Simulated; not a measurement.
# VSF2 (model structure): what the settings do to the optical spectrum, part 3 of 3

Aim: to see which settings the spectrum of VSF2 (model structure) depends on, and what each costs. The structure is a model built here, which may or may not match a known phase.

DFT, PBE+U, plane-wave PAW, default files, scalar-relativistic, independent-particle optical response without local fields.

So far. Step 4 (Functional r2SCAN): Against step 3 (now r2SCAN+U, bands 40 and cutoff 500 eV), the absolute moment goes from 2.23 to 2.25 μB, the peak absorbance goes from 11.9 % to 13.3 % and the strongest absorbance peak goes from 8.65 eV to 9.47 eV. Step 5 (Uniaxial strain, x -4.0 %): The strongest peak goes from 8.65 to 8.25 eV, in 58 % of the base run's time.

In doubt: warnings of the run leave room for a lower electronic state, so energies may not be the lowest and differences between runs may mislead.

## 7. Biaxial strain, x -4.0 %, y -4.0 % (continued)

The runs together, line E ∥ x. Absorbance of the free sheet, E ∥ x against photon energy; read off at these points:

```
photon energy (eV)  base run (%)  biaxial strain, x -4.0 %, y -4.0 % (%)
             0.500          3.29                                    3.67
             0.750          1.53                                    1.71
             1.000         0.878                                   0.980
             1.250         0.590                                   0.639
             1.500         0.525                                   0.496
             1.750         0.479                                   0.468
             2.000         0.593                                   0.620
             2.250         0.664                                    1.12
             2.500         0.785                                    1.76
             2.750          1.42                                    1.78
             3.000          1.26                                    1.71
             3.250         0.935                                    1.18
             3.500         0.812                                    1.11
             3.750         0.449                                    1.08
             4.000         0.444                                   0.636
             4.250         0.487                                   0.787
             4.500          1.10                                   0.820
             4.750         0.965                                    1.16
             5.000         0.769                                    1.14
             5.250         0.819                                   0.896
             5.500          1.63                                   0.780
             5.750          1.26                                     1.1
             6.000          1.05                                    1.95
             6.250          1.15                                    1.15
             6.500          1.59                                    1.31
             6.750          2.67                                    2.27
             6.850          2.86                                    2.43
             7.000          2.41                                    2.51
             7.250          1.39                                    2.57
             7.500          5.38                                    2.03
             7.650          8.99                                    1.58
             7.750          8.39                                    1.42
             8.000          4.68                                    3.38
             8.250          3.98                                    11.9
             8.300          4.39                                    12.1
             8.500          9.92                                    9.72
             8.650          11.9                                    7.36
             8.750          11.6                                    6.38
             9.000          7.34                                    8.89
             9.150          6.76                                    11.9
             9.250          6.63                                    11.0
             9.500          3.14                                    7.75
             9.750          5.92                                    7.17
            10.000          7.89                                    6.68
```

The strongest peak goes from 8.65 to 8.29 eV, in 64 % of the base run's time.

## 8. Functional LDA

Another local or semilocal functional on the same cell shows how much of the result is the choice of functional.

This step: DFT, LDA+U, plane-wave PAW, default files, scalar-relativistic, independent-particle optical response without local fields.

input.yaml

```yaml
crystal:
  lattice:
    - [2.8989578941, 1.008e-07, 0.0]
    - [1.181e-07, 4.9338217601, 0.0]
    - [0.0, 0.0, 17.61]
  atoms:
    - { symbol: V, position: [0.0, 0.5, 0.5], spin: 2.0 }
    - { symbol: S, position: [0.0, 0.0, 0.5] }
    - { symbol: F, position: [0.4999999195, 0.4969530827, 0.425762837] }
    - { symbol: F, position: [0.5000000805, 0.5030469173, 0.574237163] }
magnetization:
  spin_polarized: true
kpoints:
  mp_grid: { grid: [12, 7, 1] }
scf:
  occupations: { method: fermi_dirac, width: 0.05 }
hamiltonian:
  xc: lda
  pseudopotentials: { kind: paw }
  hubbard: [{ species: V, l: d, u_eff: 3.25 }]
output:
  optics:
    e_range: [0, 10]
    de: 0.05
    sigma: 0.15
    drude_damping: 0.1
    nscf_kmesh: { grid: [22, 14, 1] }
    bands: { spectra_wanted_up_to: 10 }
```

The run is started by

```
$ dft run input.yaml --threads 4 --pin off --max-ram 8192MiB --backend cpu --events-out ev --progress --plain --runs-dir out
```

Numbers of over 12 decimals in the logs are rounded to 6 here.

What it wrote:

```text
[...]
Crystal: 4 atoms, lattice volume = 251.875 Å³
Basis set: ecut = 420 eV, 4915 PW (Γ)
Bands: 22, of which v1, the nominal top of the filled ones, is band 17 counted from 1 (16 counted from 0)
[...]
k-points: 28 of 84
[...]
SCF 1 converged in 40 iterations: F = -5316.482738 eV  dr2 = 1.67e-12
[...]
SCF 2 converged in 11 iterations: F = -5316.527563 eV  dr2 = 3.02e-14
[...]
k-points: 43 of 84
[...]
SCF converged after 11 iterations
[...]
Magnetization: 1.7959 μB (17.3980 up, 15.6020 down)
[...]
Free energy (F): -5316.527563 eV
[...]
Fermi energy:    -3.966592 eV
[...]
(head of the table of spectra)
# intraband_term = drude
# n_periodic_directions = 2
[...]
# eps1_interband_at_0_completed(xx yy zz) = 1.998450 3.338011 1.547118
# k_sum = mesh_cells
# eps2_relative_error = 0.0006
# drude_weight_relative_error = 0.0075
# eps1_interband_at_0_relative_error = 0.0267
# f_sum_interband_n_eff(xx yy zz) = 12.047681 12.595295 13.073859
# f_sum_interband_n_eff_momentum_only(xx yy zz) = 10.462373 11.889215 12.064287
# fermi_ev = -4.014123
# fermi_mp_grid = 22 14 1
# fermi_mp_shift = 0 0 0
# occupation_method = fermi_dirac
# smearing_width_ev = 5e-2
# drude_damping_ev = 1e-1
[...]
# drude_plasma_energy_ev(xx yy zz) = 3.121650 0.531111 0.000000
# f_sum_intraband_n_eff(xx yy zz) = 1.780076 0.051528 0.000000
# f_sum_n_eff(xx yy zz) = 13.827758 12.646822 13.073859 of n_electrons = 33.000000
```

Run time: 2.6 min. Hardware: 4 threads of Intel Xeon Platinum 8488C (Sapphire Rapids), shared host; peak memory 3.7 GiB; 9.6 min of CPU time.

This step gave:

```
magnetization                                       : 1.796 μB
absolute magnetization                              : 2.231 μB
site moments                                        : 1.494, -0.1392, 0.01188, 0.01188 μB
strongest absorbance peak                           : 8.718 eV
peak absorbance                                     : 12.77 %
bands summed                                        : 44
spectra valid up to                                 : 14.31 eV
program's estimate of the k-sum error in Im epsilon : 0.06 %
electrons in the f-sum                              : 13.83
```

The absorbance of the free sheet, E ∥ x has structure finer than the step of the table below, so its rows give means over 0.5 eV, whole bins alone (the curve runs from 0.3 to 10 eV). Peaks (eV: height): base run 6.85: 2.86, 7.65: 8.99, 8.65: 11.9; functional LDA 6.75: 3.02, 7.55: 9.08, 8.70: 12.7.

The runs together, line E ∥ x. Absorbance of the free sheet, E ∥ x against photon energy; means over each step:

```
photon energy (eV)  base run (%)  functional LDA (%)
               1.0         0.937               0.967
               1.5         0.526               0.577
               2.0         0.584                1.10
               2.5         0.917                1.59
               3.0          1.22               0.989
               3.5         0.748               0.713
               4.0         0.442               0.686
               4.5         0.941               0.923
               5.0         0.802               0.675
               5.5          1.34                1.38
               6.0          1.10                1.12
               6.5          1.73                2.14
               7.0          2.27                2.21
               7.5          5.29                6.70
               8.0          5.30                4.92
               8.5          8.87                8.55
               9.0          8.29                9.17
               9.5          4.39                3.59
```

The strongest peak goes from 8.65 to 8.72 eV, in 74 % of the base run's time.

## 9. Outcome

| Quantity | Value |
| --- | --- |
| strongest absorbance peak | 8.65 eV |
| peak absorbance | 11.9 % |

In words: In the base run the highest peak of the absorbance, the carriers’ rise at the lowest energies apart, is 11.9 % of normally incident light, at 8.65 eV (E ∥ x, up to 10 eV). The carriers' damping of 0.1 eV is typed, not computed; it shapes the response at the lowest energies. The magnetic state comes from one start and need not be the lowest. In the base run the cell is 17.6 Å high, and the in-plane polarisability is (ε − 1) times that height over 4π; a run in another cell uses its own height. The Fermi-Dirac width of 0.05 eV acts as an electron temperature of 580 K in the carriers' term.

[Logs are printed without paths, hosts, clocks, repeated set-up lines and the standing remarks that a program may print on its own settings, such as how far it seeks lower states.]

[Hosts, paths, dates, database ids (printed as entryN), source tags and the programs' standing remarks are cut or masked in the printed files.]
